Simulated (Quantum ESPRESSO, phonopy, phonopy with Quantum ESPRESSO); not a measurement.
# Calculated records

```cif
data_bas
_symmetry_space_group_name_H-M 'F-43m'
_symmetry_Int_Tables_number 216
_cell_length_a 4.7481
_cell_length_b 4.7481
_cell_length_c 4.7481
_cell_angle_alpha 90.000
_cell_angle_beta 90.000
_cell_angle_gamma 90.000
_cell_volume 107.04
loop_
_atom_site_label
_atom_site_type_symbol
_atom_site_symmetry_multiplicity
_atom_site_Wyckoff_symbol
_atom_site_fract_x
_atom_site_fract_y
_atom_site_fract_z
_atom_site_occupancy
B1 B 4 a 0.00000 0.00000 0.00000 1
As1 As 4 d 0.25000 0.25000 0.75000 1
_calc_subject 'BAs (F-43m): phonons against volume'
_calc_method 'DFT LDA, scalar-relativistic, plane waves, GBRV ultrasoft pseudopotentials'
_calc_program 'Quantum ESPRESSO 7.5, phonopy with Quantum ESPRESSO 4.10.0 / 7.5 and phonopy 4.10.0'
_calc_settings_of_one_run 'cutoff 40 Ry, 8×8×8 k-mesh, fixed occupations, 2×2×2 supercell, supercell k mesh 4×4×4, displacement 0.02 Å'
_calc_volume_expansion_coefficient_at_300_k '10.28 1e-6/K'
_calc_isothermal_bulk_modulus_at_300_k '143.2 GPa'
_calc_c_p_at_300_k '17.04 J/mol-atom/K'
_calc_grueneisen_parameter_at_300_k '0.704'
_calc_mean_mode_grueneisen_parameter_at_300_k '0.688'
```

Measured cost of this study's runs, whether or not they are used above (LDA, BAs, cutoff 40 Ry), on shared hosts:

| program | run | atoms | k-mesh | supercell | hardware | runs | wall time |
| --- | --- | --- | --- | --- | --- | --- | --- |
| Quantum ESPRESSO's pw.x | SCF | 2 | 6×6×6 | – | 8 MPI ranks of Arm Neoverse V2 | 1 | 1.2 s |
| Quantum ESPRESSO's pw.x | cell relaxation | 2 | 10×10×10 | – | 8 MPI ranks of Arm Neoverse V2 | 1 | 5 s |
| Quantum ESPRESSO's pw.x | SCF | 2 | 10×10×10 | – | 8 MPI ranks of Arm Neoverse V2 | 6 | 1.7 to 2.2 s each |
| Quantum ESPRESSO's ph.x | phonons by linear response | 2 | 10×10×10 | – | 8 MPI ranks of Arm Neoverse V2 | 6 | 12 to 14 s each |
| Quantum ESPRESSO's pw.x | SCF | 16 in the unit cell | 4×4×4 | 2×2×2 | 4 MPI ranks of Arm Neoverse V2 | 7 | 71 to 91 s each |

Each time is that of one step. Some steps read the files of earlier runs, which need not all be listed here.

[Logs are printed without paths, hosts, clocks, repeated set-up lines and the standing remarks that a program may print on its own settings, such as how far it seeks lower states.]

[Hosts, paths, dates, database ids (printed as entryN), source tags and the programs' standing remarks are cut or masked in the printed files.]

[A step with changed settings may run another functional than the one named; its input shows which.]
